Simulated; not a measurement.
Entries from a set of simulations; values are calculated unless marked as measured.

## Quasiparticle gap of Bi2Te2Se (R-3m)

The structure is trigonal, space group R-3m (No. 166). The conventional cell has a = 4.322 Å, b = 4.322 Å, c = 31.757 Å, α = 90.00°, β = 90.00°, γ = 120.00°. Nearest to Bi lie 3 Te at 3.05 Å and 3 Se at 3.11 Å. Te has 3 Bi at 3.05 Å nearest. Nearest to Se lie 6 Bi at 3.11 Å. Farther neighbours and most contacts between anions are not listed.

```xyz
5
Lattice="2.1610 1.2476 10.5856 -2.1610 1.2476 10.5856 0.0000 -2.4953 10.5856" Properties=species:S:1:pos:R:3 pbc="T T T"
Bi    0.0000    0.0000   19.3169
Bi    0.0000    0.0000   12.4398
Te    0.0000    0.0000    6.9736
Te    0.0000    0.0000   24.7831
Se    0.0000    0.0000    0.0000
```

```
method                                              : G0W0 on HSE06, plane waves, PAW (and 1 further level or step)
program                                             : unnamed code
settings of one run                                 : cutoff 420 eV, 4×4×4 k-mesh, default PAW, empty bands 1018, screening cutoff 190 eV, screening contour deformation, QP bands (v2, c2)
cost                                                : 2 runs, 6.1 min in all on 1 × NVIDIA H100 80GB HBM3 (shared by 6 runs) with 3 threads of AMD EPYC 7R13 (Zen 3), shared host (the runs of this entry)
notes                                               : In doubt: masses and optical values from hybrid runs of this build are listed as unsure (in some of the runs), which bears on the screening that GW takes from such a start. The cell and positions are those that the Materials Project relaxed with its own functionals (PBE, PBE+U or r2SCAN), kept fixed. Limits: no spin-orbit coupling. No second run with other bands and screening cutoff is shown, so the distance to the basis limit is not known. On another start, G0W0@LDA runs of this series (4×4×4 mesh, soft_2 PAW; not shown as steps) give 0.640 eV with 206 bands and 57 eV, 0.741 eV with 512 bands and 114 eV and 0.788 eV with 1057 bands and 190 eV. The program doubts an edge level of G0W0@LDA with 512 bands (4×4×4, soft_2 PAW). Two runs of this series at another level, not shown as steps, test spin-orbit coupling. LDA+SOC against LDA: 0.150 − 0.370 = −0.220 eV. Mesh, set of files and cutoff are the same, but the valence top and conduction bottom lie at other k points, so this need not be the shift of one pair of states. The spin-orbit run sees mesh and listed points alone, so its gap is an upper bound: the coupling can move an edge off these points, and the change over the zone, its sign included where it is small, is not known. The differences hold parts that these runs do not separate: finite bands, cutoffs and mesh, points of the zone that were not corrected, the start of G0W0, spin-orbit coupling missing from it, static nuclei, no electron-hole attraction, a cell that is not a measured one, and what each experiment reads as the gap. How much each gives is not known from the steps shown.
HSE06 gap over mesh and listed points               : 0.888 eV, direct, at k = Γ
G0W0@HSE06 gap over 9 of 13 irreducible mesh points : 0.988 eV, direct, at k = Γ
GW settings                                         : 4×4×4 mesh, 1018 empty bands, screening to 190 eV
known limits                                        : finite bands, screening cutoff and k mesh; no spin-orbit coupling in G0W0
```

Over 9 of 13 irreducible mesh points the G0W0 gap is 0.988 eV, direct, at k = Γ. The HSE06 gap of this run on the mesh is 0.888 eV. The two states that bound the G0W0 gap lie that far apart at the start, so the correction of the gap is 0.988 − 0.888 = +0.100 eV. The valence state moves by 7.355 − 7.672 = −0.317 eV and the conduction state by 8.343 − 8.560 = −0.217 eV, on the run's own scale; how far single levels stand from their limit in bands is not shown.

[Paths, hosts, dates, memory and timing lines, banners, echoed tables and standing remarks are left out of the program output.]

[Logs are printed without paths, hosts, clocks, repeated set-up lines and the standing remarks that a program may print on its own settings, such as how far it seeks lower states.]

[Runs of the session that timed out or met a known fault of the program may be left out.]

[Cells called generated may have been cut or substituted from an entry of the Crystallography Open Database or the Materials Project.]

[Hosts, paths, dates, database ids (printed as entryN), source tags and the programs' standing remarks are cut or masked in the printed files.]
